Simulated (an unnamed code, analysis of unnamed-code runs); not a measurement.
**Migration in RbIO3 (R3m): H turning about O, charge +1**

Wanted: path and barrier of a jump of H in RbIO3 (R3m) at charge +1. The case: H turning about O, in a cell of 60 host atoms with 1 H put in.

Main program and level: unnamed code; plane-wave PAW DFT, PBEsol; nudged elastic band between two relaxed defect structures at fixed charge in a uniform background.

This is a report of a sequence of runs, with most program output left out.

**1. The structure**

The cell holds 61 atoms: 12 Rb, 12 I, 36 O and 1 H. Cell: a = 10.058 Å, b = 10.058 Å, c = 12.619 Å, α = 71.7°, β = 71.7°, γ = 65.8°. It derives from RbIO3 (space group R3m). Nearest the centre at fractional (0.479, 0.413, 0.727): H61 at 0.49 Å, O59 at 0.89 Å, I41 at 1.13 Å, O53 at 2.07 Å, O44 at 2.07 Å, Rb31 at 3.04 Å, O47 at 3.16 Å, O54 at 3.16 Å. The cell carries charge +1.

The cell's shortest repeat is 10.1 Å.

**2. Relaxation of the start point, charge +1**

A barrier is counted from a minimum, so both ends are relaxed first. Small random displacements break the symmetry of the ideal sites, so that the defect can distort if it gains by it. The charge of +1 is set by the electron count, and a uniform background keeps the cell neutral.

qp1.start/input.yaml

```yaml
crystal:
  lattice:
    - [-3.15487098, 5.46439688, 7.83266062]
    - [6.30974197, 5.0e-08, 7.83266065]
    - [6.30974197, 10.92879367, -7.0e-08]
  atoms:
    - { symbol: Rb, position: [0.25717689, 0.25717689, 0.37141155] }
    - { symbol: Rb, position: [0.25717689, 0.59051023, 0.03807822] }
    - { symbol: Rb, position: [0.25717689, 0.92384356, 0.20474489] }
    - { symbol: Rb, position: [0.75717689, 0.09051023, 0.28807822] }
    - { symbol: Rb, position: [0.75717689, 0.42384356, 0.45474489] }
    - { symbol: Rb, position: [0.75717689, 0.75717689, 0.12141155] }
    - { symbol: I, position: [0.00137514, 0.00137514, 0.49931243] }
    - { symbol: I, position: [0.00137514, 0.33470847, 0.1659791] }
    - { symbol: I, position: [0.00137514, 0.6680418, 0.33264576] }
    - { symbol: I, position: [0.50137514, 0.1680418, 0.08264576] }
    - { symbol: I, position: [0.50137514, 0.50137514, 0.24931243] }
    - { symbol: I, position: [0.50137514, 0.83470847, 0.4159791] }
    - { symbol: O, position: [0.29807867, 0.26011997, 0.11045034] }
    - { symbol: O, position: [0.29807867, 0.59345331, 0.27711701] }
    - { symbol: O, position: [0.29807867, 0.92678664, 0.44378367] }
    - { symbol: O, position: [0.79807867, 0.09345331, 0.02711701] }
    - { symbol: O, position: [0.79807867, 0.42678664, 0.19378367] }
    - { symbol: O, position: [0.79807867, 0.76011997, 0.36045034] }
    - { symbol: O, position: [0.01960965, 0.20525566, 0.30454916] }
    - { symbol: O, position: [0.01960965, 0.538589, 0.47121583] }
    - { symbol: O, position: [0.01960965, 0.87192233, 0.13788249] }
    - { symbol: O, position: [0.51960965, 0.038589, 0.22121583] }
    - { symbol: O, position: [0.51960965, 0.37192233, 0.38788249] }
    - { symbol: O, position: [0.51960965, 0.70525566, 0.05454916] }
    - { symbol: O, position: [0.01960965, 0.20525566, 0.08301818] }
    - { symbol: O, position: [0.01960965, 0.538589, 0.24968485] }
    - { symbol: O, position: [0.01960965, 0.87192233, 0.41635152] }
    - { symbol: O, position: [0.51960965, 0.038589, -0.00031515] }
    - { symbol: O, position: [0.51960965, 0.37192233, 0.16635152] }
    - { symbol: O, position: [0.51960965, 0.70525566, 0.33301818] }
    - { symbol: Rb, position: [0.25717689, 0.25717689, 0.87141155] }
    - { symbol: Rb, position: [0.25717689, 0.59051023, 0.53807822] }
    - { symbol: Rb, position: [0.25717689, 0.92384356, 0.70474489] }
    - { symbol: Rb, position: [0.75717689, 0.09051023, 0.78807822] }
    - { symbol: Rb, position: [0.75717689, 0.42384356, 0.95474489] }
    - { symbol: Rb, position: [0.75717689, 0.75717689, 0.62141155] }
    - { symbol: I, position: [0.00137514, 0.00137514, 0.99931243] }
    - { symbol: I, position: [0.00137514, 0.33470847, 0.6659791] }
    - { symbol: I, position: [0.00137514, 0.6680418, 0.83264576] }
    - { symbol: I, position: [0.50137514, 0.1680418, 0.58264576] }
    - { symbol: I, position: [0.50137514, 0.50137514, 0.74931243] }
    - { symbol: I, position: [0.50137514, 0.83470847, 0.9159791] }
    - { symbol: O, position: [0.29807867, 0.26011997, 0.61045034] }
    - { symbol: O, position: [0.29807867, 0.59345331, 0.77711701] }
    - { symbol: O, position: [0.29807867, 0.92678664, 0.94378367] }
    - { symbol: O, position: [0.79807867, 0.09345331, 0.52711701] }
    - { symbol: O, position: [0.79807867, 0.42678664, 0.69378367] }
    - { symbol: O, position: [0.79807867, 0.76011997, 0.86045034] }
    - { symbol: O, position: [0.01960965, 0.20525566, 0.80454916] }
    - { symbol: O, position: [0.01960965, 0.538589, 0.97121583] }
    - { symbol: O, position: [0.01960965, 0.87192233, 0.63788249] }
    - { symbol: O, position: [0.51960965, 0.038589, 0.72121583] }
    - { symbol: O, position: [0.51960965, 0.37192233, 0.88788249] }
    - { symbol: O, position: [0.51960965, 0.70525566, 0.55454916] }
    - { symbol: O, position: [0.01960965, 0.20525566, 0.58301818] }
    - { symbol: O, position: [0.01960965, 0.538589, 0.74968485] }
    - { symbol: O, position: [0.01960965, 0.87192233, 0.91635152] }
    - { symbol: O, position: [0.51960965, 0.038589, 0.49968485] }
    - { symbol: O, position: [0.51960965, 0.37192233, 0.66635152] }
    - { symbol: O, position: [0.51960965, 0.70525566, 0.83301818] }
    - { symbol: H, position: [0.439841, 0.451828, 0.707648] }
total_charge: 1
basis:
  ecutwfc: 420
  xc_grid: 2
hamiltonian:
  xc: pbesol
kpoints:
  mp_grid: { grid: [1, 1, 1], shift: [0.25, 0.25, 0.25] }
scf:
  occupations: { method: fixed }
  max_iter: 150
output:
  forces: true
relax:
  f_tol: 0.02
  max_steps: 70
  random_displacement: { amplitude: 0.03, seed: 5512 }
```

On the command line:

```sh
dft run input.yaml --threads 32 --pin off --max-ram 84787MiB --backend cuda --events-out ev --progress --plain --runs-dir out --max-vram 78GiB
```

The job ended after 12 s (1 × NVIDIA GB200 with 32 threads of Arm Neoverse V2, shared host; peak memory 1.5 GiB; 46 s of CPU time).

The steps of the relaxation:

| step | energy less that of the first step (eV) | largest force component (eV/Å) |
| --- | --- | --- |
| 1 | 0.0000 | 20.8241 |
| 2 | -5.8552 | 6.1441 |
| 3 | -7.9086 | 1.7396 |
| 4 | -8.2587 | 1.5650 |
| 5 | -8.4421 | 0.6656 |
| 6 | -8.5392 | 0.5170 |
| 7 | -8.5602 | 0.4206 |
| 8 | -8.5378 | 0.7523 |
| 9 | -8.5989 | 0.3295 |
| 10 | -8.6056 | 0.1190 |
| 11 | -8.6104 | 0.0620 |
| 12 | -8.6129 | 0.1029 |
| 13 | -8.6144 | 0.0483 |
| 14 | -8.6152 | 0.0561 |
| 15 | -8.6157 | 0.0252 |
| 16 | -8.6158 | 0.0151 |

Relaxation step 8 was tried and not accepted.

The atoms that moved most (Å, from the sites as typed, ahead of the random displacement, the mean shift of all atoms taken out):

```
atom      dx      dy      dz  length
 H61  -0.532  -0.444  -0.692   0.979
 O43   0.241   0.320   0.346   0.529
 O58   0.269  -0.156  -0.198   0.369
 I41   0.168   0.113   0.232   0.307
 O53   0.096   0.060   0.180   0.212
Rb32   0.075  -0.179   0.073   0.207
Rb31   0.071   0.076  -0.131   0.167
 O44   0.044   0.057   0.140   0.157
```

Neighbours of H61 at the end:

| atom | distance (Å) |
| --- | --- |
| O59 | 0.994 |
| O43 | 1.998 |
| I41 | 2.491 |
| O44 | 2.544 |
| I40 | 2.571 |
| Rb32 | 2.800 |
| Rb31 | 2.902 |
| O53 | 3.201 |
| O52 | 3.206 |

Read from the output:

| Property | Result |
| --- | --- |
| free energy | -147972.7794 eV |
| r.m.s. move of the farther half of the atoms | 0.07745 Å |
| largest move from the ideal geometry of this structure, a common shift of the far atoms taken out | 0.9705 Å |

The relaxation gained 8.616 eV and ended with a largest force component of 0.015 eV/Å.

**3. Relaxation of the end point, charge +1**

The end point is relaxed in the same cell and settings, so that the two energies compare. Atoms more than 3.2 Å from the middle of the hop start where the first relaxation left them, the nearer ones on or close to their ideal places, with small random displacements.

qp1.end/input.yaml

```yaml
crystal:
  lattice:
    - [-3.15487098, 5.46439688, 7.83266062]
    - [6.30974197, 5.0e-08, 7.83266065]
    - [6.30974197, 10.92879367, -7.0e-08]
  atoms:
    - { symbol: Rb, position: [0.25724796, 0.25976542, 0.36687865] }
    - { symbol: Rb, position: [0.25408629, 0.59016089, 0.04396434] }
[... 28 atom lines left out ...]
    - { symbol: Rb, position: [0.25717689, 0.25717689, 0.87141155] }
    - { symbol: Rb, position: [0.24967352, 0.60970312, 0.52625962] }
[... 1 atom line left out ...]
    - { symbol: Rb, position: [0.76383316, 0.08931734, 0.78796118] }
[... 5 atom lines left out ...]
    - { symbol: I, position: [0.50959304, 0.16528229, 0.58116957] }
    - { symbol: I, position: [0.50137514, 0.50137514, 0.74931243] }
[... 1 atom line left out ...]
    - { symbol: O, position: [0.31765087, 0.28709677, 0.63067789] }
    - { symbol: O, position: [0.29807867, 0.59345331, 0.77711701] }
[... 2 atom lines left out ...]
    - { symbol: O, position: [0.79807867, 0.42678664, 0.69378367] }
[... 5 atom lines left out ...]
    - { symbol: O, position: [0.51960965, 0.37192233, 0.88788249] }
    - { symbol: O, position: [0.51960965, 0.70525566, 0.55454916] }
[... 4 atom lines left out ...]
    - { symbol: O, position: [0.51960965, 0.37192233, 0.66635152] }
[... 1 atom line left out ...]
    - { symbol: H, position: [0.518266, 0.373403, 0.746861] }
total_charge: 1
basis:
  ecutwfc: 420
  xc_grid: 2
hamiltonian:
  xc: pbesol
kpoints:
  mp_grid: { grid: [1, 1, 1], shift: [0.25, 0.25, 0.25] }
scf:
  occupations: { method: fixed }
  max_iter: 150
output:
  forces: true
relax:
  f_tol: 0.02
  max_steps: 70
  random_displacement: { amplitude: 0.01, seed: 5512 }
```

Run time: 12 s. Hardware: 1 × NVIDIA GB200 with 32 threads; peak memory 1.4 GiB.

Relaxation path:

```csv
step,energy less that of the first step (eV),largest force component (eV/Å)
1,0.0000,22.1328
2,-5.4855,6.2034
3,-7.5227,2.1378
4,-7.8335,1.0268
5,-8.0199,1.1141
6,-8.2041,0.8027
7,-8.2291,0.8831
8,-8.1601,1.4109
9,-8.2790,0.8325
10,-8.3003,0.0495
11,-8.3003,0.0458
12,-8.3020,0.0528
13,-8.3049,0.0549
14,-8.3059,0.0510
15,-8.3065,0.0299
16,-8.3068,0.0236
17,-8.3069,0.0104
```

Relaxation step 8 was tried and not accepted.

The atoms that moved most (Å, from the sites as typed, ahead of the random displacement):

```csv
atom,dx,dy,dz,length
H61,-0.631,-0.211,-0.656,0.935
O43,-0.288,-0.424,-0.349,0.620
O52,0.468,0.019,0.290,0.551
O58,-0.284,0.416,0.038,0.505
I41,0.195,0.089,0.268,0.343
O44,0.118,0.078,0.209,0.252
O53,0.083,0.025,0.191,0.210
Rb34,-0.083,0.122,0.062,0.160
```

Neighbours of H61 at the end:

```
atom  distance (Å)
 O59         0.991
 O52         2.077
 I41         2.484
 O53         2.536
 I40         2.614
Rb34         2.790
Rb31         2.902
 O44         3.198
 O43         3.241
```

Read from the output:

```
free energy                                                                                       : -147972.7785 eV
r.m.s. move of the farther half of the atoms                                                      : 0.06565 Å
largest move from the ideal geometry of this structure, a common shift of the far atoms taken out : 0.9347 Å
```

The relaxation gained 8.307 eV and ended with a largest force component of 0.010 eV/Å. The end lies within 1 meV of the start.

**4. Nudged elastic band, charge +1**

5 movable images are laid between the ends on a pair-potential path, which keeps atoms from colliding in the first guess. Each image feels the true force across the path and a spring force along it. The highest image is set to climb to the top of the path.

This step: plane-wave PAW DFT, PBEsol; nudged elastic band between two relaxed defect structures at fixed charge in a uniform background.

qp1.neb/input.yaml

```yaml
crystal:
  lattice:
    - [-3.15487098, 5.46439688, 7.83266062]
    - [6.30974197, 5.0e-08, 7.83266065]
    - [6.30974197, 10.92879367, -7.0e-08]
  atoms:
    - { symbol: Rb, position: [0.25568723, 0.25926889, 0.36707707] }
    - { symbol: Rb, position: [0.25252556, 0.58966437, 0.04416277] }
    - { symbol: Rb, position: [0.25746376, 0.9218059, 0.20497489] }
    - { symbol: Rb, position: [0.75825933, 0.09105876, 0.28468222] }
    - { symbol: Rb, position: [0.76114422, 0.4265738, 0.45103034] }
    - { symbol: Rb, position: [0.75698577, 0.75483794, 0.12262453] }
    - { symbol: I, position: [0.00208392, 0.00349093, 0.4972548] }
    - { symbol: I, position: [0.00076932, 0.333439, 0.16750743] }
    - { symbol: I, position: [-0.00099198, 0.6696378, 0.3325382] }
    - { symbol: I, position: [0.50174203, 0.16481151, 0.08183522] }
    - { symbol: I, position: [0.50154333, 0.49743138, 0.25092629] }
    - { symbol: I, position: [0.50112985, 0.83277956, 0.41700872] }
    - { symbol: O, position: [0.29861555, 0.25754702, 0.10998838] }
    - { symbol: O, position: [0.29822554, 0.5899763, 0.27839857] }
    - { symbol: O, position: [0.29732242, 0.91850614, 0.44392636] }
    - { symbol: O, position: [0.79702786, 0.09202146, 0.02852856] }
    - { symbol: O, position: [0.79744955, 0.4241047, 0.19553632] }
    - { symbol: O, position: [0.79605221, 0.76405572, 0.3625145] }
    - { symbol: O, position: [0.02168895, 0.20567618, 0.30663744] }
    - { symbol: O, position: [0.01947157, 0.54135266, 0.47191323] }
    - { symbol: O, position: [0.02166842, 0.86956234, 0.13727001] }
    - { symbol: O, position: [0.52124906, 0.03295555, 0.21917678] }
    - { symbol: O, position: [0.52118411, 0.37058266, 0.39060508] }
    - { symbol: O, position: [0.52158776, 0.70330608, 0.05087303] }
    - { symbol: O, position: [0.01834008, 0.20143619, 0.08695681] }
    - { symbol: O, position: [0.01302904, 0.53918976, 0.25216431] }
    - { symbol: O, position: [0.02022456, 0.87313147, 0.41520141] }
    - { symbol: O, position: [0.518318, 0.03974364, -0.00492291] }
    - { symbol: O, position: [0.51950223, 0.36577623, 0.17014868] }
    - { symbol: O, position: [0.52438192, 0.69859506, 0.33673213] }
    - { symbol: Rb, position: [0.24700643, 0.25093117, 0.88360837] }
    - { symbol: Rb, position: [0.24811279, 0.60920659, 0.52645805] }
    - { symbol: Rb, position: [0.25137965, 0.9309864, 0.70190874] }
    - { symbol: Rb, position: [0.76227243, 0.08882082, 0.78815961] }
    - { symbol: Rb, position: [0.76388237, 0.42003043, 0.96095527] }
    - { symbol: Rb, position: [0.76756238, 0.75837689, 0.6179804] }
    - { symbol: I, position: [9.451e-05, 1.631e-05, 0.99921112] }
    - { symbol: I, position: [0.00185793, 0.33851455, 0.66614798] }
    - { symbol: I, position: [0.000744, 0.66916009, 0.83283847] }
    - { symbol: I, position: [0.50803231, 0.16478576, 0.581368] }
    - { symbol: I, position: [0.50835081, 0.52421726, 0.75632704] }
    - { symbol: I, position: [0.50401805, 0.83339689, 0.91315373] }
    - { symbol: O, position: [0.31609014, 0.28660025, 0.63087632] }
    - { symbol: O, position: [0.30646582, 0.60318113, 0.77832372] }
    - { symbol: O, position: [0.3015229, 0.9225163, 0.93874309] }
    - { symbol: O, position: [0.79851413, 0.09493788, 0.52357611] }
    - { symbol: O, position: [0.79756799, 0.42610499, 0.69132407] }
    - { symbol: O, position: [0.79742996, 0.7587917, 0.86179787] }
    - { symbol: O, position: [0.01964955, 0.20981964, 0.80541851] }
    - { symbol: O, position: [0.0224575, 0.53750492, 0.97052908] }
    - { symbol: O, position: [0.01835315, 0.87505383, 0.63708431] }
    - { symbol: O, position: [0.53394922, 0.0293748, 0.71690878] }
    - { symbol: O, position: [0.52653016, 0.38817907, 0.8901278] }
    - { symbol: O, position: [0.52300072, 0.70707592, 0.55733652] }
    - { symbol: O, position: [0.02848632, 0.20580345, 0.58324223] }
    - { symbol: O, position: [0.02171537, 0.54031709, 0.74832758] }
    - { symbol: O, position: [0.01708116, 0.87194671, 0.91564033] }
    - { symbol: O, position: [0.47882339, 0.05433, 0.50603213] }
    - { symbol: O, position: [0.52158907, 0.37821207, 0.67206765] }
    - { symbol: O, position: [0.52612642, 0.70139172, 0.82673538] }
    - { symbol: H, position: [0.4178825, 0.38571106, 0.67822117] }
total_charge: 1
basis:
  ecutwfc: 420
  xc_grid: 2
hamiltonian:
  xc: pbesol
kpoints:
  mp_grid: { grid: [1, 1, 1], shift: [0.25, 0.25, 0.25] }
scf:
  occupations: { method: fixed }
  max_iter: 150
output:
  forces: true
neb:
  images: 5
  f_tol: 0.04
  climbing: true
  initial_path: idpp
  max_iterations: 45
  order_check: false
  final_atoms:
    - { symbol: Rb, position: [0.25089824, 0.25936051, 0.37000617] }
    - { symbol: Rb, position: [0.25082692, 0.59120723, 0.04259042] }
[... 28 atom lines left out ...]
    - { symbol: Rb, position: [0.23951123, 0.25810626, 0.87927039] }
    - { symbol: Rb, position: [0.25295328, 0.59615217, 0.53379516] }
[... 1 atom line left out ...]
    - { symbol: Rb, position: [0.77705577, 0.08143875, 0.79058338] }
[... 5 atom lines left out ...]
    - { symbol: I, position: [0.49905653, 0.17288991, 0.5767112] }
    - { symbol: I, position: [0.50418463, 0.53014246, 0.75411137] }
[... 1 atom line left out ...]
    - { symbol: O, position: [0.29586268, 0.26171123, 0.60082815] }
    - { symbol: O, position: [0.30269106, 0.61292573, 0.7800058] }
[... 2 atom lines left out ...]
    - { symbol: O, position: [0.79337465, 0.43462186, 0.69486489] }
[... 5 atom lines left out ...]
    - { symbol: O, position: [0.52342587, 0.38988531, 0.88632331] }
    - { symbol: O, position: [0.52190755, 0.6963621, 0.55385707] }
[... 4 atom lines left out ...]
    - { symbol: O, position: [0.51460801, 0.38459123, 0.67021793] }
[... 1 atom line left out ...]
    - { symbol: H, position: [0.51381071, 0.29143573, 0.7278621] }
```

Wall time 18 s (1 × NVIDIA GB200 with 32 threads); peak memory 2.2 GiB.

The path, image by image:

```
image  path (Å)  energy (eV)      H61: x, y, z (Å)
    0     0.000       0.0000   5.395, 9.696, 6.294
    1     0.341       0.0140   5.461, 9.809, 6.269
    2     0.682       0.0660  5.413, 10.054, 6.207
    3     1.023       0.1020  5.291, 10.323, 6.177
    4     1.358       0.0690  5.128, 10.565, 6.204
    5     1.692       0.0150  4.946, 10.748, 6.272
    6     2.027       0.0000  4.811, 10.762, 6.307
```

Read from the output:

* free energy: -147972.6769 eV
* barrier forward: 0.1025 eV
* barrier backward: 0.1016 eV
* end less start: 8.87e-4 eV
* hop length: 1.216 Å

Track of the atom that was set to move:

```
image  x (Å)  y (Å)  z (Å)  nearest neighbour  distance (Å)
    0  5.395  9.696  6.294                  O         0.994
    1  5.461  9.809  6.269                  O         0.985
    2  5.413  10.05  6.207                  O         0.981
    3  5.291  10.32  6.177                  O         0.979
    4  5.128  10.56  6.204                  O          0.98
    5  4.946  10.75  6.272                  O         0.984
    6   4.81  10.76  6.307                  O         0.991
```

The band met its tolerance of 0.04 eV/Å after 7 iterations, with image 3 on top (the start counts as 0). H61, which moves farthest between the ends, has 1 O at 0.99 Å nearest at the start and 1 O at 0.98 Å at the top.

**5. Single point at the start point, PBEsol, denser k-mesh**

Three single points on a mesh of more k-points (start, top, end) test the sampling. The start is shown; top and end are run alike.

This step: plane-wave PAW DFT, PBEsol; single point of a defect supercell on a structure of the PBEsol path.

qp1.start.mesh/input.yaml

```yaml
crystal:
  lattice:
    - [-3.15487098, 5.46439688, 7.83266062]
    - [6.30974197, 5.0e-08, 7.83266065]
    - [6.30974197, 10.92879367, -7.0e-08]
  atoms:
    - { symbol: Rb, position: [0.25568723, 0.25926889, 0.36707707] }
    - { symbol: Rb, position: [0.25252556, 0.58966437, 0.04416277] }
[... 28 atom lines left out ...]
    - { symbol: Rb, position: [0.24700643, 0.25093117, 0.88360837] }
    - { symbol: Rb, position: [0.24811279, 0.60920659, 0.52645805] }
[... 1 atom line left out ...]
    - { symbol: Rb, position: [0.76227243, 0.08882082, 0.78815961] }
[... 5 atom lines left out ...]
    - { symbol: I, position: [0.50803231, 0.16478576, 0.581368] }
    - { symbol: I, position: [0.50835081, 0.52421726, 0.75632704] }
[... 1 atom line left out ...]
    - { symbol: O, position: [0.31609014, 0.28660025, 0.63087632] }
    - { symbol: O, position: [0.30646582, 0.60318113, 0.77832372] }
[... 2 atom lines left out ...]
    - { symbol: O, position: [0.79756799, 0.42610499, 0.69132407] }
[... 5 atom lines left out ...]
    - { symbol: O, position: [0.52653016, 0.38817907, 0.8901278] }
    - { symbol: O, position: [0.52300072, 0.70707592, 0.55733652] }
[... 4 atom lines left out ...]
    - { symbol: O, position: [0.52158907, 0.37821207, 0.67206765] }
[... 1 atom line left out ...]
    - { symbol: H, position: [0.4178825, 0.38571106, 0.67822117] }
total_charge: 1
basis:
  ecutwfc: 420
  xc_grid: 2
hamiltonian:
  xc: pbesol
kpoints:
  mp_grid: { grid: [2, 2, 2], shift: [0.5, 0.5, 0.5] }
scf:
  occupations: { method: fixed }
  max_iter: 150
output:
  forces: true
  eigenvalues: true
checkpoint:
  write: "../qp1.start.mesh.run"
  compress: false
  write_wavefunctions: false
  write_every: 100000
```

The job ended after 2.2 s (1 × NVIDIA GB200 with 32 threads; peak memory 1.4 GiB; 7.2 s of CPU time).

This step gave:

| Property | Result |
| --- | --- |
| free energy | -147972.5612 eV |

[end of part 1 of 2]

[Logs are printed without paths, hosts, clocks, repeated set-up lines and the standing remarks that a program may print on its own settings, such as how far it seeks lower states.]

[Hosts, paths, dates, database ids (printed as entryN), source tags and the programs' standing remarks are cut or masked in the printed files.]
